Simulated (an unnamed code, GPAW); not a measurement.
**PdS2 (model structure): what the settings do to the optical spectrum**

Aim: to see which settings the spectrum of PdS2 (model structure) depends on. The cell was made here by substitution or stacking, whether or not such a phase is known. The cell is first relaxed with the unnamed code.

Program: GPAW 26.7.0. Level of theory: DFT, PBE, plane-wave PAW (GPAW data sets), scalar-relativistic, RPA, optical limit. Results are calculated unless marked as measured.

**1. The structure**

The cell holds 3 atoms: 1 Pd and 2 S. Its edges and angles: a = 3.447 Å, b = 3.447 Å, c = 28.711 Å, α = 90.0°, β = 90.0°, γ = 60.0°. All Ni replaced by Pd in a single layer of NiS2. Vacuum lies along c. The height across the vacuum is the one that the program set for its solve, not the one typed.

**2. Relaxation**

The structure was built or cut out here, so it is relaxed before any spectrum is computed.

This step: DFT, PBE, plane-wave PAW, default files, scalar-relativistic, relaxation (unnamed code).

File input.yaml:

```yaml
crystal:
  lattice:
    - [3.4473989406, 5.8e-09, 0.0]
    - [1.7236994653, 2.9855350624, 0.0]
    - [0.0, 0.0, 18.36015207]
  atoms:
    - { symbol: Pd, position: [0.3333333333, 0.3333333333, 0.5] }
    - { symbol: S, position: [0.0, 0.0, 0.56687165] }
    - { symbol: S, position: [0.6666666667, 0.6666666667, 0.43312835] }
  periodic: [true, true, false]
kpoints:
  mp_grid: { grid: [8, 8, 1] }
scf:
  occupations: { method: fermi_dirac, width: 0.05 }
hamiltonian:
  xc: pbe
output:
  forces: true
  stress: true
  write_density: true
  write_potential: true
  elf: true
  volumetric_format: npy
relax:
  f_tol: 0.02
  max_steps: 50
  cell: {}
```

Command:

```console
dft run input.yaml --threads 1 --pin off --max-ram 4096MiB --backend cpu --events-out ev --progress --plain --runs-dir out
```

Numbers of over 12 decimals in the logs are rounded to 6 here.

The log of the run:

```text
[...]
F+E_penalty+E_count = -8777.51144710 eV   max|allowed force component| = 3.725e-4 eV/Å   (the final SCF, on the basis selected at the relaxed cell)
  cell:  # Å, volume = 313.6895 Å³
    - [3.551892, 5.962151958129603e-9, 0]
    - [1.775946, 3.076029, 0]
    - [0, 0, 28.711095]
  atoms:
    - { symbol: Pd, position: [0.333333, 0.333333, 0.319740] }
    - { symbol: S, position: [0, 0, 0.362967] }
    - { symbol: S, position: [0.666667, 0.666667, 0.276513] }
[key lines of the parts left out:]
SCF converged after 7 iterations
Free energy (F): -8777.511447 eV
Fermi energy:    -5.724871 eV
P = ½ c Tr σ = 0.0023 N/m
```

Elapsed: 18 s, on 1 thread of Arm Neoverse V2, shared host; peak memory 0.46 GiB.

With the open boundary the program solves in a cell lengthened to 28.7 Å along the normal; volumes below are of that cell.

The steps of the relaxation:

```
step  energy less that of the first step (eV)  largest force component (eV/Å)  volume (Å³)
   1                                   0.0000                          0.8936       295.50
   2                                  -0.1110                          0.0820       307.41
   3                                  -0.1174                          0.0158       313.02
   4                                  -0.1175                          0.0007       313.69
  5*                                  -0.1181                          0.0004       313.69
```

Relaxation steps marked * repeat the geometry before them on a plane-wave basis chosen anew for their cell, so energy and pressure can jump there.

The run keeps the 12 symmetry operations that it works with, so distortions that break them were not tested.

```
cell as run  before  after  change
      a (Å)   3.447  3.552  +3.0 %
      b (Å)   3.447  3.552  +3.0 %
```

The atoms that moved most (Å, along periodic axes as changes of fractional coordinates times the final cell, across vacuum about the mean position):

```csv
atom,dx,dy,dz,length
S2,0.000,0.000,0.013,0.013
S3,0.000,0.000,-0.013,0.013
```

Final coordinates:

```xyz
3
Lattice="3.5519 0.0000 0.0000 1.7759 3.0760 0.0000 0.0000 0.0000 28.7111" Properties=species:S:1:pos:R:3
Pd    1.7759    1.0253    9.1801
S     0.0000    0.0000   10.4212
S     3.5519    2.0507    7.9390
```

The relaxation ends with a largest force component of 3.7e-4 eV/Å.

**3. Ground state**

The self-consistent density comes first; it also tells whether there is a gap, which decides the occupations and the need for a Drude term.

This step: DFT, PBE, plane-wave PAW (GPAW data sets), scalar-relativistic, ground state (GPAW 26.7.0).

The cell differs from the one that the last finished run ended in (c 28.711 → 18.360 Å).

File gs.py:

```python
from ase import Atoms
from ase.dft.bandgap import bandgap
from gpaw import GPAW, PW, FermiDirac

atoms = Atoms(['Pd', 'S', 'S'],
              cell=[[3.551892145605, 0.000000005944, 0.000000000000],
                    [1.775946067654, 3.076028832568, 0.000000000000],
                    [0.000000000000, 0.000000000000, 18.360152070000]],
              scaled_positions=[[0.333333333333, 0.333333333333, 0.500000000000],
                                [0.000000000000, 0.000000000000, 0.567597189100],
                                [0.666666666667, 0.666666666667, 0.432402810900]],
              pbc=[True, True, False])
atoms.calc = GPAW(mode=PW(400), xc='PBE', kpts={'size': (7, 7, 1), 'gamma': True},
                  occupations=FermiDirac(0.05), maxiter=150, txt='gs.txt')
print('energy (eV)', atoms.get_potential_energy())
print('Fermi level (eV)', atoms.calc.get_fermi_level())
print('valence electrons', atoms.calc.get_number_of_electrons())
print('gap (eV)', bandgap(atoms.calc, output=None)[0])
print('direct gap (eV)', bandgap(atoms.calc, direct=True, output=None)[0])
atoms.calc.write('gs.gpw')
```

Command:

```console
OMP_NUM_THREADS=1 python gs.py
```

The log of the run:

```text
__  _  _
 | _ |_)|_||  |
 |__||  | ||/\| - 26.7.0

Versions:
  Python: 3.12.14
  ASE:    3.29.0
  Numpy:  2.5.5
  Scipy:  1.18.1
  Libxc:  7.0.0

Input parameters:
  mode=PW(ecut=400.0),
  kpts=MonkhorstPack(size=(7, 7, 1), gamma=True),
  maxiter=150,
  occupations=Occupations(name='fermi-dirac', width=0.05, fixmagmom=False),
  xc=XC(name='PBE')

Diagonalizing LCAO Hamiltonian
Converting LCAO to pw mode

       S
[...]
|         18 |         3.457 |     0.000 |
|         19 |         3.635 |     0.000 |

Gap: 1.353 eV
Transition (v -> c):
  (s=0, k=0, n=13, [0.00, 0.00, 0.00]) -> (s=0, k=3, n=14, [0.29, 0.29, 0.00])
Direct/indirect transitions are different
Direct gap: 1.546 eV
Transition at: (s=0, k=2, n=13, [0.29, 0.14, 0.00])
vacuum-level: 3.328  # V

--- standard output ---
energy (eV) -12.510515
Fermi level (eV) -2.350680
valence electrons 28.0
gap (eV) 1.353302
direct gap (eV) 1.545764
[key lines of the parts left out:]
Converged in 17 steps
Free energy:     -12.510516
dipole moment: (-17.541914, -10.127829, 0.000001)  # |e|*Ang
```

Numbers from this step:

| Item | Value |
| --- | --- |
| energy | -12.51 eV |
| Fermi energy | -2.351 eV |
| gap on the k-mesh | 1.353 eV |
| direct gap on the mesh | 1.546 eV |
| electrons | 28 |

There is a gap, 1.35 eV on this mesh (points off the mesh can give less), so no carriers' term is needed.

**4. Bands for the response**

At the fixed density, many empty bands are solved on the mesh of the response, since the spectrum sums over them.

This step: DFT, PBE, plane-wave PAW (GPAW data sets), scalar-relativistic, bands at fixed density (GPAW 26.7.0).

File nscf.py:

```python
from ase.dft.bandgap import bandgap
from gpaw import GPAW, FermiDirac

calc = GPAW('gs.gpw').fixed_density(kpts={'size': (24, 24, 1), 'gamma': True}, nbands=55, convergence={'bands': 49},
                                    occupations=FermiDirac(0.001), txt='nscf.txt')
print('gap (eV)', bandgap(calc, output=None)[0])
print('direct gap (eV)', bandgap(calc, direct=True, output=None)[0])
print('top band over the Fermi level (eV)', min(calc.get_eigenvalues(kpt=k)[48] for k in range(len(calc.get_ibz_k_points()))) - calc.get_fermi_level())
calc.write('full.gpw', mode='all')
```

Command:

```console
OMP_NUM_THREADS=1 python nscf.py
```

The log of the run:

```text
Diagonalizing LCAO Hamiltonian
Converting LCAO to pw mode
convergence criteria:
- Maximum integral of absolute [eigenst]ate change: 4e-08 eV^2 / valence electron
maximum number of iterations: 150

SCF iterations
|iter     |      energy | eigst |  dens |
|iter:   1||             | +3.37 |       |
|iter:   2||             | +2.07 |       |
|iter:   3||             | +1.22 |       |
[...]
|iter:  30||             | -7.30 |       |
|iter:  31||             | -7.37 |       |
|iter:  32||             | -7.44c|       |
SCF steps: 32
  __  _  _
 | _ |_)|_||  |
 |__||  | ||/\| - 26.7.0

Versions:
  Python: 3.12.14
  ASE:    3.29.0
  Numpy:  2.5.5
  Scipy:  1.18.1
  Libxc:  7.0.0

Input parameters:
  mode=PW(ecut=400.0),
  convergence={'bands': 49},
  gpts=array([18, 18, 90]),
  kpts=MonkhorstPack(size=(24, 24, 1), gamma=True),
  maxiter=150,
  nbands=55,
  occupations=Occupations(name='fermi-dirac', width=0.001, fixmagmom=False),
  parallel={},
  xc=XC(name='PBE')

--- standard output ---
gap (eV) 1.245053
direct gap (eV) 1.370112
top band over the Fermi level (eV) 18.521731
```

Read-outs, printed or worked out from the files:

| Property | Result |
| --- | --- |
| gap on the k-mesh | 1.245 eV |
| direct gap on the mesh | 1.370 eV |

**5. Dielectric function, RPA**

Transitions between filled and empty bands, summed over the zone, give the optical response, so mesh, band count and broadening shape it.

The induced potential is part of this response.

This step: DFT, PBE, plane-wave PAW (GPAW data sets), scalar-relativistic, RPA, optical limit (GPAW 26.7.0).

File df.py:

```python
from gpaw.response.df import DielectricFunction

df = DielectricFunction('full.gpw', frequencies={'type': 'nonlinear', 'domega0': 0.03, 'omega2': 8},
                        ecut=50,
                        eta=0.15,
                        nbands=49,
                        truncation='2D',
                        txt='df.txt')
for direction in ['x', 'z']:
    df.get_polarizability(xc='RPA', direction=direction, filename=f'df_{direction}.csv')
```

Command:

```console
OMP_NUM_THREADS=1 python df.py
```

The log of the run:

```text
Using integrator: PointIntegrator
NonLinearFrequencyDescriptor(from 0.000 to 72.933 eV, 510 points)
Nonperiodic BCs:  [False False  True]
Using integrator: PointIntegrator
NonLinearFrequencyDescriptor(from 0.000 to 72.933 eV, 510 points)
Nonperiodic BCs:  [False False  True]

Calculating chi0 body with:
    Ground state adapter containing:
    Number of spins: 1
    Number of kpoints: 576
    Number of irreducible kpoints: 61
    Number of completely occupied states: 14
    Number of partially occupied states: 14

    Linear response parametrization:
    q_c: [0.0, 0.0, 0.0]
[...]
Calculating chi0 optical extensions with:
    Ground state adapter containing:
    Number of spins: 1
    Number of kpoints: 576
    Number of irreducible kpoints: 61
    Number of completely occupied states: 14
    Number of partially occupied states: 14

    Linear response parametrization:
    Number of frequency points: 510
    Planewave cutoff: 50.0
    Number of bands: 49
    Number of planewaves: 153
    Broadening (eta): 0.15
Integrating chi0 head and wings.

Symmetries of q_c:
    Direct symmetries (Uq -> q): 6
    Indirect symmetries (TUq -> q): 6
In total 12 allowed symmetries.

61 groups of equivalent kpoints. 89.409722% reduction.

Integral kind: spectral function wings
```

This step gave:

- static polarisability along x: 7.428 Å
- strongest absorbance peak: 1.783 eV
- peak absorbance: 11.64 %

The absorbance of the free sheet, E ∥ x has structure finer than the step of the table below, so its rows give means over 0.5 eV, whole bins alone (the curve runs from 0 to 18.5 eV). Peaks (eV: height): 1.77: 11.6, 2.51: 11.2, 8.64: 10.3, 12.26: 10.3.

Values under the direct gap are tails of Lorentzian lines. Table of absorbance of the free sheet, E ∥ x by photon energy; means over each step:

photon energy (eV), absorbance of the free sheet, E ∥ x (%) and a bar:
```
      0.5        0.1 
      1.0        1.0 ###
      1.5        7.9 ######################
      2.0       10.7 ##############################
      2.5       10.8 ##############################
      3.0        9.7 ###########################
      3.5        9.1 #########################
      4.0        5.8 ################
      4.5        4.3 ############
      5.0        4.1 ###########
      5.5        4.3 ############
      6.0        3.8 ##########
      6.5        4.2 ############
      7.0        4.7 #############
      7.5        6.2 #################
      8.0        8.3 #######################
      8.5        9.7 ###########################
      9.0        8.6 ########################
      9.5        5.8 ################
     10.0        6.0 #################
     10.5        6.5 ##################
     11.0        6.9 ###################
     11.5        7.0 ###################
     12.0        8.7 ########################
     12.5        9.1 #########################
     13.0        7.1 ####################
     13.5        6.5 ##################
     14.0        5.4 ###############
     14.5        5.1 ##############
     15.0        5.3 ###############
     15.5        5.2 ##############
     16.0        5.1 ##############
     16.5        5.1 ##############
     17.0        4.8 #############
     17.5        4.5 ############
     18.0        4.1 ###########
```

**6. Scissors of 1.5 eV**

A scissors shift moves all empty bands up rigidly, as a cheap stand-in for the quasiparticle correction.

Changes to df.py since step 5:

```diff
@@ -7,4 +7,5 @@
                         truncation='2D',
+                        eshift=1.5,
                         txt='df.txt')
-for direction in ['x', 'z']:
+for direction in ['x']:
     df.get_polarizability(xc='RPA', direction=direction, filename=f'df_{direction}.csv')
```

Command:

```console
OMP_NUM_THREADS=1 python df.py
```

The log of the run:

```text
Using integrator: PointIntegrator
NonLinearFrequencyDescriptor(from 0.000 to 72.933 eV, 510 points)
Nonperiodic BCs:  [False False  True]
Using integrator: PointIntegrator
NonLinearFrequencyDescriptor(from 0.000 to 72.933 eV, 510 points)
Nonperiodic BCs:  [False False  True]

Calculating chi0 body with:
    Ground state adapter containing:
    Number of spins: 1
    Number of kpoints: 576
    Number of irreducible kpoints: 61
    Number of completely occupied states: 14
    Number of partially occupied states: 14

    Linear response parametrization:
    q_c: [0.0, 0.0, 0.0]
[...]
Calculating chi0 optical extensions with:
    Ground state adapter containing:
    Number of spins: 1
    Number of kpoints: 576
    Number of irreducible kpoints: 61
    Number of completely occupied states: 14
    Number of partially occupied states: 14

    Linear response parametrization:
    Number of frequency points: 510
    Planewave cutoff: 50.0
    Number of bands: 49
    Number of planewaves: 153
    Broadening (eta): 0.15
Integrating chi0 head and wings.

Symmetries of q_c:
    Direct symmetries (Uq -> q): 6
    Indirect symmetries (TUq -> q): 6
In total 12 allowed symmetries.

61 groups of equivalent kpoints. 89.409722% reduction.

Integral kind: spectral function wings
```

Read-outs, printed or worked out from the files:

- static polarisability along x: 4.674 Å
- strongest absorbance peak: 3.256 eV
- peak absorbance: 19.68 %

The absorbance of the free sheet has structure finer than the step of the table below, so its rows give means over 0.5 eV, whole bins alone (the curve runs from 0 to 18.5 eV). Peaks (eV: height): base run 1.77: 11.6, 2.51: 11.2, 8.64: 10.3, 12.26: 10.3; scissors of 1.5 eV 3.26: 19.7, 10.10: 11.9, 13.77: 11.5.

The runs together. Absorbance of the free sheet against photon energy; means over each step:

```csv
photon energy (eV),base run (%),scissors of 1.5 eV (%)
0.5,0.116,0.0168
1.0,1.01,0.0725
1.5,7.91,0.209
2.0,10.7,0.592
2.5,10.8,2.53
3.0,9.73,14.5
3.5,9.14,17.6
4.0,5.77,16.5
4.5,4.33,14.3
5.0,4.13,12.9
5.5,4.26,8.00
6.0,3.78,5.84
6.5,4.24,5.44
7.0,4.66,5.50
7.5,6.17,4.78
8.0,8.32,5.26
8.5,9.75,5.67
9.0,8.61,7.38
9.5,5.84,9.79
10.0,6.03,11.3
10.5,6.50,9.97
11.0,6.85,6.76
11.5,7.00,6.93
12.0,8.73,7.42
12.5,9.09,7.78
13.0,7.06,7.91
13.5,6.46,9.78
14.0,5.42,10.1
14.5,5.05,7.88
15.0,5.31,7.19
15.5,5.17,6.02
16.0,5.14,5.60
16.5,5.06,5.88
17.0,4.75,5.73
17.5,4.47,5.69
18.0,4.07,5.60
```

The static polarisability goes from 7.43 to 4.67 Å and the strongest peak goes from 1.78 to 3.26 eV.

**7. Tetrahedron sum**

Tetrahedron integration interpolates energies linearly between mesh points.

Changes to df.py since step 6:

```diff
@@ -7,3 +7,3 @@
                         truncation='2D',
-                        eshift=1.5,
+                        integrationmode='tetrahedron integration',
                         txt='df.txt')
```

Command:

```console
OMP_NUM_THREADS=1 python df.py
```

The log of the run:

```text
Using integrator: TetrahedronIntegrator
NonLinearFrequencyDescriptor(from 0.000 to 72.933 eV, 510 points)
Nonperiodic BCs:  [False False  True]
Using integrator: TetrahedronIntegrator
NonLinearFrequencyDescriptor(from 0.000 to 72.933 eV, 510 points)
Nonperiodic BCs:  [False False  True]

Calculating chi0 body with:
    Ground state adapter containing:
    Number of spins: 1
    Number of kpoints: 576
    Number of irreducible kpoints: 61
    Number of completely occupied states: 14
    Number of partially occupied states: 14

    Linear response parametrization:
[...]
61 groups of equivalent kpoints. 89.409722% reduction.

Calculating chi0 optical extensions with:
    Ground state adapter containing:
    Number of spins: 1
    Number of kpoints: 576
    Number of irreducible kpoints: 61
    Number of completely occupied states: 14
    Number of partially occupied states: 14

    Linear response parametrization:
    Number of frequency points: 510
    Planewave cutoff: 50.0
    Number of bands: 49
    Number of planewaves: 153
    Broadening (eta): 0.15
Integrating chi0 head and wings.

Symmetries of q_c:
    Direct symmetries (Uq -> q): 6
    Indirect symmetries (TUq -> q): 6
In total 12 allowed symmetries.

61 groups of equivalent kpoints. 89.409722% reduction.
```

Read-outs, printed or worked out from the files:

```
static polarisability along x : 7.608 Å
strongest absorbance peak     : 1.797 eV
peak absorbance               : 12.12 %
```

The tetrahedron sum gives smoother curves; where it departs from the point sum, at least one of the two isn't converged on this mesh.

The absorbance of the free sheet has structure finer than the step of the table below, so its rows give means over 0.5 eV, whole bins alone (the curve runs from 0 to 18.5 eV). Peaks (eV: height): base run 1.77: 11.6, 2.51: 11.2, 8.64: 10.3, 12.26: 10.3; tetrahedron sum 1.80: 12.1, 8.64: 10.1, 12.34: 10.3.

The runs together. The absorbance of the free sheet by photon energy; means over each step:

```
photon energy (eV)  base run (%)  tetrahedron sum (%)
               0.5         0.116                0.117
               1.0          1.01                0.976
               1.5          7.91                 8.03
               2.0          10.7                 11.2
               2.5          10.8                 11.1
               3.0          9.73                 10.2
               3.5          9.14                 9.27
               4.0          5.77                 5.77
               4.5          4.33                 4.45
               5.0          4.13                 4.32
               5.5          4.26                 4.24
               6.0          3.78                 3.76
               6.5          4.24                 4.24
               7.0          4.66                 4.67
               7.5          6.17                 6.04
               8.0          8.32                 8.08
               8.5          9.75                 9.71
               9.0          8.61                 8.76
               9.5          5.84                 5.93
              10.0          6.03                 6.11
              10.5          6.50                 6.54
              11.0          6.85                 6.87
              11.5          7.00                 6.91
              12.0          8.73                 8.55
              12.5          9.09                 9.16
              13.0          7.06                 7.07
              13.5          6.46                 6.47
              14.0          5.42                 5.50
              14.5          5.05                 5.09
              15.0          5.31                 5.30
              15.5          5.17                 5.16
              16.0          5.14                 5.21
              16.5          5.06                 5.05
              17.0          4.75                 4.80
              17.5          4.47                 4.58
              18.0          4.07                 4.18
```

The static polarisability goes from 7.43 to 7.61 Å and the strongest peak goes from 1.78 to 1.80 eV.

(Part 1 of 2 ends here.)

[Machine, clock and banner lines and Python warnings are left out of the logs.]

[Logs are printed without paths, hosts, clocks, repeated set-up lines and the standing remarks that a program may print on its own settings, such as how far it seeks lower states.]

[Hosts, paths, dates, database ids (printed as entryN), source tags and the programs' standing remarks are cut or masked in the printed files.]
